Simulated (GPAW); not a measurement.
# Ti K ELNES/XANES of BaTiO3 (P4mm) from DFT

Aim: the near-edge shape at the Ti K edge of BaTiO3 (P4mm), and what the core hole does to it.

Program: GPAW 26.7.0. Level of theory: X-ray absorption from dipole matrix elements to empty bands, plane-wave PAW PBE. Results are calculated unless marked as measured.

An experiment to compare with: “Dielectric response of BaTiO3 electronic states under AC fields via microsecond time-resolved X-ray absorption spectroscopy” (2021, arxiv:2101.12483). The Ti K-edge X-ray absorption of an epitaxial barium titanate film was recorded with microsecond time resolution while a triangular AC voltage was applied. Changes in the pre-edge, shoulder and main-peak intensities were followed and compared with reference powders and multiple-scattering simulations. It reports Ti K-edge features by XANES, partial fluorescence yield on 650 nm epitaxial PLD film and standard powder; hump nearly flat in the film; the values are set beside the results at the end.

The database entry behind the starting cell differs from later determinations by our own check (c/a about 0.6 % short), so it need not match the best structure at ambient conditions.

## (1) The structure

Symmetry: P4mm, No. 99, tetragonal system. The conventional cell has a = 4.000 Å, b = 4.000 Å, c = 4.018 Å, α = 90.00°, β = 90.00°, γ = 90.00°. Nearest to Ba lie 12 O at 2.79 to 2.88 Å. Nearest to Ti lie 6 O at 1.89 to 2.13 Å. O has 2 Ti at 2.00 Å and 4 Ba at 2.79 to 2.88 Å nearest. Nearest to O lie 2 Ti at 1.89 to 2.13 Å and 4 Ba at 2.83 Å. Farther neighbours and most contacts between anions are not listed.

As a file:

```cif
data_structure
_symmetry_space_group_name_H-M 'P4mm'
_symmetry_Int_Tables_number 99
_cell_length_a 3.9998
_cell_length_b 3.9998
_cell_length_c 4.0180
_cell_angle_alpha 90.000
_cell_angle_beta 90.000
_cell_angle_gamma 90.000
_cell_volume 64.28
loop_
_atom_site_label
_atom_site_type_symbol
_atom_site_symmetry_multiplicity
_atom_site_Wyckoff_symbol
_atom_site_fract_x
_atom_site_fract_y
_atom_site_fract_z
_atom_site_occupancy
Ba1 Ba 1 a 0.00000 0.00000 0.00000 1
Ti1 Ti 1 b 0.50000 0.50000 0.49000 1
O1 O 2 c 0.00000 0.50000 0.51700 1
O2 O 1 b 0.50000 0.50000 0.01900 1
```

## (2) Ground state of the crystal

A plain self-consistent run shows whether there is a gap, which decides the set-up of the core-hole run.

scf.py

```python
import numpy as np
from ase import Atoms
from ase.parallel import parprint, paropen
from gpaw import GPAW, PW, FermiDirac, Mixer, MixerDif, setup_paths
from gpaw.test import gen
setup_paths.insert(0, '.')
gen('Ti', name='nch1s', xcname='PBE', corehole=(1, 0, 0), write_xml=True)
from gpaw.mpi import world
world.barrier()

atoms = Atoms('BaTiO3',
    cell=[[3.9998, 0, 0],
     [0, 3.9998, 0],
     [0, 0, 4.018]],
    scaled_positions=[[0, 0, 0],
     [0.5, 0.5, 0.49],
     [0, 0.5, 0.517],
     [0.5, 0, 0.517],
     [0.5, 0.5, 0.019]],
    pbc=True)
atoms.calc = calc = GPAW(legacy_gpaw=True, mode=PW(500, force_complex_dtype=True), xc='PBE', setups={1: 'nch1s'},
    kpts={'size': (6, 6, 6), 'gamma': True}, occupations=FermiDirac(0.05),
    charge=0, mixer=Mixer(0.1, 5, 50), maxiter=150,
    convergence={'density': 0.0001, 'eigenstates': 1e-6}, txt='scf.txt')
energy = atoms.get_potential_energy() + calc.get_reference_energy()
ef = calc.get_fermi_level()
out = dict(energy=energy, fermi=ef, forces=atoms.get_forces().tolist())
parprint(f'all-electron energy {energy:.4f} eV, Fermi level {ef:.4f} eV')
ev = np.array([[calc.get_eigenvalues(k, s) for k in range(len(calc.get_ibz_k_points()))] for s in range(calc.get_number_of_spins())])
out['homo'], out['lumo'], out['counts'] = ev[ev < ef].max(), ev[ev > ef].min(), sorted(set((ev < ef).sum((0, 2)).tolist()))
out['filled'] = (ev[:, 0] < ef).sum(1).tolist()
import json
with paropen('out.json', 'w') as f:
    json.dump(out, f)
```

On the command line:

```bash
$ OMP_NUM_THREADS=1 mpirun -n 8 gpaw python scf.py
```

Numbers of over 12 decimals in the logs are rounded to 6 here.

Output:

```text
Input parameters:
  convergence: {density: 0.0001,
                eigenstates: 1e-06}
  kpts: {gamma: True,
         size: (6, 6, 6)}
  maxiter: 150
  mixer: {backend: pulay,
          beta: 0.1,
          method: separate,
          nmaxold: 5,
          weight: 50}
  mode: {ecut: 500.0,
         force_complex_dtype: True,
         name: pw}
  occupations: {fixmagmom: False,
                name: fermi-dirac,
                width: 0.05}
  setups: {1: nch1s}
  xc: PBE

Initialize ...

[... PAW data sets ...]

Reference energy: -250624.414163  # eV

Spin-paired calculation

[... convergence settings ...]
Symmetries present (total): 8
  [... symmetry matrices ...]

216 k-points: 6 x 6 x 6 Monkhorst-Pack grid + [1/12,1/12,1/12]
40 k-points in the irreducible part of the Brillouin zone
       k-points in crystal coordinates                weights
   0:     0.00000000    0.00000000    0.00000000          1/216
   1:     0.00000000    0.00000000    0.16666667          2/216
   2:     0.00000000    0.00000000    0.33333333          2/216
   3:     0.00000000    0.00000000    0.50000000          1/216
   4:     0.16666667    0.00000000    0.00000000          4/216
   5:     0.16666667    0.00000000    0.16666667          8/216
   6:     0.16666667    0.00000000    0.33333333          8/216
   7:     0.16666667    0.00000000    0.50000000          4/216
   8:     0.16666667    0.16666667    0.00000000          4/216
   9:     0.16666667    0.16666667    0.16666667          8/216
          ...
  39:     0.50000000    0.50000000    0.50000000          1/216

Wave functions: Plane wave expansion
  Cutoff energy: 500.000 eV
  Number of coefficients (min, max): 1616, 1647
  Pulay-stress correction: 0.000000 eV/Ang^3 (de/decut=0.000000)
  Using FFTW library
  Wavefunction extrapolation:
    Improved wavefunction reuse through dual PAW basis

Occupation numbers: Fermi-Dirac:
  width: 0.0500  # eV

Eigensolver
   Davidson(niter=2)

Densities:
  Coarse grid: 21*21*21 grid
  Fine grid: 42*42*42 grid
  Total Charge: 0.000000

Density mixing:
  Method: separate
  Backend: pulay
  Linear mixing parameter: 0.1
  old densities: 5
  Width of damping distribution: 1.1
  Damping of long wavelength oscillations: 50

[... Hamiltonian set-up ...]
Number of atoms: 5
Number of atomic orbitals: 30
Number of bands in calculation: 28
Number of valence electrons: 40
Bands to converge: occupied

... initialized

Initializing position-dependent things.

Density initialized from atomic densities
Creating initial wave functions:
  28 bands from LCAO basis set

Positions:
   0 Ba     0.000000    0.000000    0.000000    ( 0.0000,  0.0000,  0.0000)
   1 Ti     1.999900    1.999900    1.968820    ( 0.0000,  0.0000,  0.0000)
   2 O      0.000000    1.999900    2.077306    ( 0.0000,  0.0000,  0.0000)
   3 O      1.999900    0.000000    2.077306    ( 0.0000,  0.0000,  0.0000)
   4 O      1.999900    1.999900    0.076342    ( 0.0000,  0.0000,  0.0000)

Unit cell:
           periodic     x           y           z      points  spacing
  1. axis:    yes    3.999800    0.000000    0.000000    21     0.1905
  2. axis:    yes    0.000000    3.999800    0.000000    21     0.1905
  3. axis:    yes    0.000000    0.000000    4.018000    21     0.1913

  Lengths:   3.999800   3.999800   4.018000
  Angles:   90.000000  90.000000  90.000000

Effective grid spacing dv^(1/3) = 0.1908

iter:   1   -43.263736
iter:   2   -40.157255   -0.90  -0.95
iter:   3   -38.234860   -0.99  -1.09
iter:   4   -38.217945   -2.34  -1.45
iter:   5   -38.354870   -2.08  -1.45
iter:   6   -38.361061   -1.75  -1.75
iter:   7   -38.215911   -2.21  -1.78
iter:   8   -38.198089   -3.51  -2.22
iter:   9   -38.198031c  -4.74  -2.93
iter:  10   -38.198047c  -4.79  -2.98
iter:  11   -38.198031c  -5.74  -3.19
iter:  12   -38.197999c  -5.41  -3.27
iter:  13   -38.197984c  -6.77c -3.43
iter:  14   -38.197959c  -5.42  -3.50
iter:  15   -38.197957c  -6.77c -4.16c

Converged after 15 iterations.

Dipole moment: (-0.000000, -0.000000, -2.703973) |e|*Ang

Energy contributions relative to reference atoms: (reference = -250624.414163)

Kinetic:        +37.703710
Potential:      -38.631430
External:        +0.000000
XC:             -37.458840
Entropy (-ST):   -0.000000
Local:           +0.188603
SIC:             +0.000000
--------------------------
Free energy:    -38.197957
Extrapolated:   -38.197957

Showing only first 2 kpts
 Kpt  Band  Eigenvalues  Occupancy
  0    18      7.40789    2.00000
  0    19      7.40789    2.00000
  0    20      9.49788    0.00000
  0    21      9.71107    0.00000

  1    18      7.29963    2.00000
  1    19      7.29963    2.00000
  1    20      9.53502    0.00000
  1    21     10.15393    0.00000

Fermi level: 8.61094

Gap: 1.811 eV
Transition (v -> c):
  (s=0, k=39, n=19, [0.50, 0.50, 0.50]) -> (s=0, k=0, n=20, [0.00, 0.00, 0.00])
Direct/indirect transitions are different
Direct gap: 2.090 eV
Transition at: (s=0, k=0, n=19, [0.00, 0.00, 0.00])

Forces in eV/Ang:
  0 Ba    0.00000    0.00000    0.05682
  1 Ti    0.00000    0.00000   -0.06586
  2 O     0.00000    0.00000   -0.06259
  3 O     0.00000    0.00000   -0.06259
  4 O     0.00000    0.00000    0.20720
Scalar-relativistic atomic PBE calculation for Ti (Titanium, Z=22)
Core hole in 1s state (1s occupation: 2.0)
600 radial gridpoints.
|------------------------------------------------|
|------------------------------------------------|
[... the atom generator's iteration count ...]

Energy contributions:
-------------------------
Kinetic:     +860.511654
XC:           -41.917692
Potential:  -1672.060769
-------------------------
Total:       -853.466807

state      eigenvalue         ekin         rmax
-----------------------------------------------
1s^2.0 :  -178.884102   236.117456        0.046
2s^2.0 :   -19.728922    40.906723        0.269
2p^6.0 :   -16.326572    39.665249        0.220
3s^2.0 :    -2.301366     8.380954        0.869
3p^6.0 :    -1.428160     7.112963        0.902
3d^2.0 :    -0.156485     3.683416        0.981
4s^2.0 :    -0.164137     0.832643        2.921
4p^0.0 :    -0.053893     0.437167        3.813
-----------------------------------------------
(units: Bohr and Hartree)

Generating PAW setup
Kinetic energy of the core from tauc = 796.397006
Cutoffs:
rc(s)=2.400
rc(p)=2.000
rc(d)=2.000
rc(vbar)=1.800
rc(comp)=2.300
rc(nct)=2.400

Kinetic energy of the core states: 792.039849
Charge: 0.0
Core electrons: 10.0
Valence electrons: 12.0
Pseudo-core charge: 0.000001
Shape function alpha=1.890
Pseudo-electron charge 6.356241
state    eigenvalue         norm
--------------------------------
3s(2) :    -2.301366     0.296262
4s(2) :    -0.164137     0.992018
3p(6) :    -1.428160     0.433832
4p(0) :    -0.053893     0.982293
3d(2) :    -0.156485     0.588344
*d    :     0.843515
--------------------------------

Diagonalizing with gridspacing h=0.050

state   all-electron     PAW
-------------------------------
3s:      -2.301366    -2.301666
3p:      -1.428160    -1.428851
3d:      -0.156485    -0.156983
*f:                    0.063889
-------------------------------
all-electron energy -250662.6121 eV, Fermi level 8.6109 eV
```

It took 8.9 s on 8 MPI ranks of Arm Neoverse V2, shared host; peak memory 0.19 GiB.

The mesh shows a gap of 1.81 eV, so the hole is first treated in a charged cell, without the excited electron.

## (3) Spectrum without a core hole, Ti atom 2

This cheap baseline ignores the attraction of the hole: it shows the absorber's empty states as they are in the ground state. The data set with a hole of occupation 0 only carries the core orbital.

The absorber has 1 O at 1.89 Å, 4 O at 2.00 Å and 1 O at 2.13 Å (distorted octahedral, site symmetry 4mm).

xas.py

```python
import numpy as np
from ase import Atoms
from ase.parallel import parprint, paropen
from gpaw import GPAW, PW, FermiDirac, Mixer, MixerDif, setup_paths
from gpaw.test import gen
setup_paths.insert(0, '.')
gen('Ti', name='nch1s', xcname='PBE', corehole=(1, 0, 0), write_xml=True)
from gpaw.mpi import world
world.barrier()

atoms = Atoms('BaTiO3',
    cell=[[3.9998, 0, 0],
     [0, 3.9998, 0],
     [0, 0, 4.018]],
    scaled_positions=[[0, 0, 0],
     [0.5, 0.5, 0.49],
     [0, 0.5, 0.517],
     [0.5, 0, 0.517],
     [0.5, 0.5, 0.019]],
    pbc=True)
atoms.calc = calc = GPAW(legacy_gpaw=True, mode=PW(500, force_complex_dtype=True), xc='PBE', setups={1: 'nch1s'},
    kpts={'size': (6, 6, 6), 'gamma': True}, occupations=FermiDirac(0.02),
    charge=0, mixer=Mixer(0.1, 5, 50), maxiter=150,
    convergence={'density': 0.0001, 'eigenstates': 1e-6}, txt='scf.txt')
energy = atoms.get_potential_energy() + calc.get_reference_energy()
ef = calc.get_fermi_level()
out = dict(energy=energy, fermi=ef, forces=atoms.get_forces().tolist())
parprint(f'all-electron energy {energy:.4f} eV, Fermi level {ef:.4f} eV')
ev = np.array([[calc.get_eigenvalues(k, s) for k in range(len(calc.get_ibz_k_points()))] for s in range(calc.get_number_of_spins())])
out['homo'], out['lumo'], out['counts'] = ev[ev < ef].max(), ev[ev > ef].min(), sorted(set((ev < ef).sum((0, 2)).tolist()))
out['filled'] = (ev[:, 0] < ef).sum(1).tolist()

from ase.units import Ha
from gpaw.xas import dipole_matrix_elements
nb = int(calc.get_number_of_electrons() / 2) + 47
top, nb = nb, nb + 8 + nb // 12
nscf = calc.fixed_density(kpts={'size': (6, 6, 6), 'gamma': True}, nbands=nb,
    convergence={'bands': top, 'eigenstates': 5e-3}, maxiter=60, txt='nscf.txt')
cell = atoms.cell.array
ops = [cell.T @ U.T @ np.linalg.inv(cell.T) for U in nscf.wfs.kd.symmetry.op_scc]
filled = [20]  # bands filled in the ground state, by spin
E = np.arange(-25, 34, 0.1)
fwhm = np.interp(E, [4, 25], [0.94, 3.5])
Y, X, zero, highest = 0, 0, 1e9, 1e9
for spin in range(nscf.get_number_of_spins()):
    wfs = nscf.wfs
    mine = wfs.bd.get_slice()  # this rank's bands
    A = dipole_matrix_elements(wfs.setups[1])
    eps = np.zeros((wfs.kd.nibzkpts, nb))
    d = np.zeros((3, A.shape[1], wfs.kd.nibzkpts, nb), complex)
    for kpt in wfs.kpt_u:
        if kpt.s == spin and 1 in kpt.P_ani:
            eps[kpt.k, mine] = kpt.eps_n * Ha
            d[:, :, kpt.k, mine] = (kpt.weight * wfs.nspins / 2) ** 0.5 * np.inner(A, kpt.P_ani[1])
    world.sum(eps)
    world.sum(d)
    T = np.einsum('amkn,bmkn->abkn', d, d.conj()).real
    T = sum(np.einsum('ai,ijkn,bj->abkn', R, T, R) for R in ops) / len(ops)
    empty = np.ones_like(eps, bool) & (np.arange(nb) >= filled[spin])
    zero, highest = min(zero, eps[empty].min()), min(highest, eps[:, top - 1].min())
    lines = [(eps, T, empty)] if spin == 0 else lines + [(eps, T, empty)]
for eps, T, empty in lines:
    f = np.einsum('aakn->akn', T).reshape(3, -1)
    x = eps.ravel() - zero
    w = np.interp(x, E, fwhm) / 2.35482
    g = np.exp(-0.5 * ((E[:, None] - x) / w) ** 2) / (w * (2 * np.pi) ** 0.5)
    Y = Y + (f * empty.ravel()) @ g.T
    X = X + (f * ~empty.ravel()) @ g.T
out.update(E=E.round(2).tolist(), xas=Y.tolist(), xes=X.tolist(), zero=zero, valid=highest - zero, nk=len(eps), nb=nb)
for i in range(0, len(E), 10):
    parprint(f'{E[i]:7.2f}', *(f'{v:10.3e}' for v in Y[:, i]))
import json
with paropen('out.json', 'w') as f:
    json.dump(out, f)
```

On the command line:

```bash
$ OMP_NUM_THREADS=1 mpirun -n 8 gpaw python xas.py
```

Output:

```text
Input parameters:
  convergence: {density: 0.0001,
                eigenstates: 1e-06}
  kpts: {gamma: True,
         size: (6, 6, 6)}
  maxiter: 150
  mixer: {backend: pulay,
          beta: 0.1,
          method: separate,
          nmaxold: 5,
          weight: 50}
  mode: {ecut: 500.0,
         force_complex_dtype: True,
         name: pw}
  occupations: {fixmagmom: False,
                name: fermi-dirac,
[...]
*d    :     0.843515
--------------------------------

Diagonalizing with gridspacing h=0.050

state   all-electron     PAW
-------------------------------
3s:      -2.301366    -2.301666
3p:      -1.428160    -1.428851
3d:      -0.156485    -0.156983
*f:                    0.063889
-------------------------------
all-electron energy -250662.6121 eV, Fermi level 8.4220 eV
[...]
32.00  5.042e-07  5.042e-07  4.688e-07
  33.00  4.829e-07  4.829e-07  4.417e-07
[key lines of the parts left out:]
Converged after 15 iterations.
Dipole moment: (-0.000000, -0.000000, -2.703973) |e|*Ang
Free energy:    -38.197957
Fermi level: 8.42199
```

The job ended after 13 s (8 MPI ranks; peak memory 0.24 GiB).

The Ti K spectrum, Ti atom 2, no core hole (energy from the lowest empty level; intensity scaled to a mean of 1 over the first 20 eV; polarised curves are means over the symmetry-equivalent atoms):

```csv
E (eV),isotropic,ε ⊥ c,ε ∥ c
-2.0,0.00,0.00,0.00
-1.0,0.00,0.00,0.00
0.0,0.01,0.01,0.00
1.0,0.04,0.04,0.04
2.0,0.09,0.07,0.11
3.0,0.34,0.27,0.47
4.0,0.43,0.37,0.56
5.0,0.48,0.39,0.66
6.0,0.21,0.21,0.23
7.0,0.16,0.17,0.14
8.0,0.11,0.11,0.10
9.0,0.11,0.11,0.11
10.0,0.18,0.18,0.17
11.0,0.59,0.59,0.61
12.0,1.59,1.55,1.68
13.0,2.25,2.20,2.36
14.0,2.14,2.14,2.15
15.0,2.00,2.02,1.97
16.0,1.90,1.91,1.89
17.0,1.96,1.97,1.92
18.0,2.18,2.22,2.11
19.0,2.21,2.26,2.11
20.0,1.99,2.06,1.87
21.0,1.81,1.87,1.70
22.0,1.87,1.91,1.77
23.0,2.06,2.10,1.97
24.0,2.18,2.22,2.10
25.0,2.27,2.31,2.19
26.0,2.36,2.41,2.27
27.0,2.27,2.32,2.17
28.0,1.97,2.02,1.88
29.0,1.66,1.69,1.58
30.0,1.51,1.54,1.44
31.0,1.49,1.52,1.43
32.0,1.48,1.52,1.41
```

Main maxima below 30 eV (height): 3.6 eV (0.48), 4.9 eV (0.48), 13.2 eV (2.26), 18.6 eV (2.24) and 26.1 eV (2.36). A K edge sees empty p states. The weak features of the first eV are p character mixed into the empty d bands; the main 4p edge lies above them.

The same matrix elements for filled bands give the Ti K emission of Ti atom 2 (ground-state approximation; energy from the lowest empty level, largest value 1):

```csv
E (eV),emission
-24.00,0.00
-23.25,0.00
-22.50,0.00
-21.75,0.00
-21.00,0.00
-20.25,0.00
-19.50,0.01
-18.75,0.25
-18.00,0.88
-17.25,0.19
-16.50,0.00
-15.75,0.00
-15.00,0.00
-14.25,0.00
-13.50,0.00
-12.75,0.00
-12.00,0.01
-11.25,0.01
-10.50,0.00
-9.75,0.00
-9.00,0.00
-8.25,0.00
-7.50,0.00
-6.75,0.01
-6.00,0.15
-5.25,0.51
-4.50,0.98
-3.75,0.39
-3.00,0.23
-2.25,0.11
-1.50,0.01
-0.75,0.00
0.00,0.00
0.75,0.00
1.50,0.00
2.25,0.00
3.00,0.00
```

Emission maxima: -18.0 eV (0.88) and -4.6 eV (1.00).

## (4) Reference energy of the supercell

The photon energy needs a difference of total energies, so the cell and mesh of the coming hole run are first run without a hole.

scf.py: that of step 2 with these lines changed.

```diff
@@ -10,14 +10,29 @@
 
-atoms = Atoms('BaTiO3',
-    cell=[[3.9998, 0, 0],
-     [0, 3.9998, 0],
-     [0, 0, 4.018]],
+atoms = Atoms('Ba4Ti4O12',
+    cell=[[3.9998, 3.9998, 4.018],
+     [-3.9998, 3.9998, -4.018],
+     [-3.9998, 3.9998, 4.018]],
     scaled_positions=[[0, 0, 0],
-     [0.5, 0.5, 0.49],
-     [0, 0.5, 0.517],
-     [0.5, 0, 0.517],
-     [0.5, 0.5, 0.019]],
+     [0.5, 0.5, 0],
+     [0, 0.5, 0.5],
+     [0.5, 0, 0.5],
+     [0.5, 0.005, 0.995],
+     [0, 0.505, 0.995],
+     [0.5, 0.505, 0.495],
+     [0, 0.005, 0.495],
+     [0.25, 0.9915, 0.2585],
+     [0.75, 0.4915, 0.2585],
+     [0.25, 0.4915, 0.7585],
+     [0.75, 0.9915, 0.7585],
+     [0.25, 0.7415, 0.0085],
+     [0.75, 0.2415, 0.0085],
+     [0.25, 0.2415, 0.5085],
+     [0.75, 0.7415, 0.5085],
+     [0.5, 0.2405, 0.7595],
+     [0, 0.7405, 0.7595],
+     [0.5, 0.7405, 0.2595],
+     [0, 0.2405, 0.2595]],
     pbc=True)
-atoms.calc = calc = GPAW(legacy_gpaw=True, mode=PW(500, force_complex_dtype=True), xc='PBE', setups={1: 'nch1s'},
-    kpts={'size': (6, 6, 6), 'gamma': True}, occupations=FermiDirac(0.05),
+atoms.calc = calc = GPAW(legacy_gpaw=True, mode=PW(500, force_complex_dtype=True), xc='PBE', setups={4: 'nch1s'},
+    kpts={'size': (3, 3, 3), 'gamma': True}, occupations=FermiDirac(0.02),
     charge=0, mixer=Mixer(0.1, 5, 50), maxiter=150,
```

On the command line:

```bash
$ OMP_NUM_THREADS=1 mpirun -n 8 gpaw python scf.py
```

Output:

```text
Input parameters:
  convergence: {density: 0.0001,
                eigenstates: 1e-06}
  kpts: {gamma: True,
         size: (3, 3, 3)}
  maxiter: 150
  mixer: {backend: pulay,
          beta: 0.1,
          method: separate,
          nmaxold: 5,
          weight: 50}
  mode: {ecut: 500.0,
         force_complex_dtype: True,
         name: pw}
  occupations: {fixmagmom: False,
                name: fermi-dirac,
[...]
4s(2) :    -0.164137     0.992018
3p(6) :    -1.428160     0.433832
4p(0) :    -0.053893     0.982293
3d(2) :    -0.156485     0.588344
*d    :     0.843515
--------------------------------

Diagonalizing with gridspacing h=0.050

state   all-electron     PAW
-------------------------------
3s:      -2.301366    -2.301666
3p:      -1.428160    -1.428851
3d:      -0.156485    -0.156983
*f:                    0.063889
-------------------------------
all-electron energy -1002650.4534 eV, Fermi level 8.3615 eV
[key lines of the parts left out:]
Converged after 18 iterations.
Dipole moment: (-0.000002, -0.000002, -4.740384) |e|*Ang
Free energy:   -152.798132
Fermi level: 8.36152
```

Wall time 38 s (8 MPI ranks); peak memory 0.26 GiB; 5.1 min of CPU time.

Reference energy: -1002650.453 eV with the cores included.

[end of part 1 of 3]

[Banner, clock and machine lines of the logs are left out without a mark of their own.]

[Logs are printed without paths, hosts, clocks, repeated set-up lines and the standing remarks that a program may print on its own settings, such as how far it seeks lower states.]

[Hosts, paths, dates, database ids (printed as entryN), source tags and the programs' standing remarks are cut or masked in the printed files.]

[Lists of maxima count a maximum above −3 eV only where it reaches 4 % of the highest in the window and stands out from its surroundings by 2 % of it (1.5 % where it reaches 55 %); shoulders and weaker maxima are passed over, and of the rest the first, up to two pre-edge ones and the few strongest are named.]

[This study's Quantum ESPRESSO runs used version 7.5.]
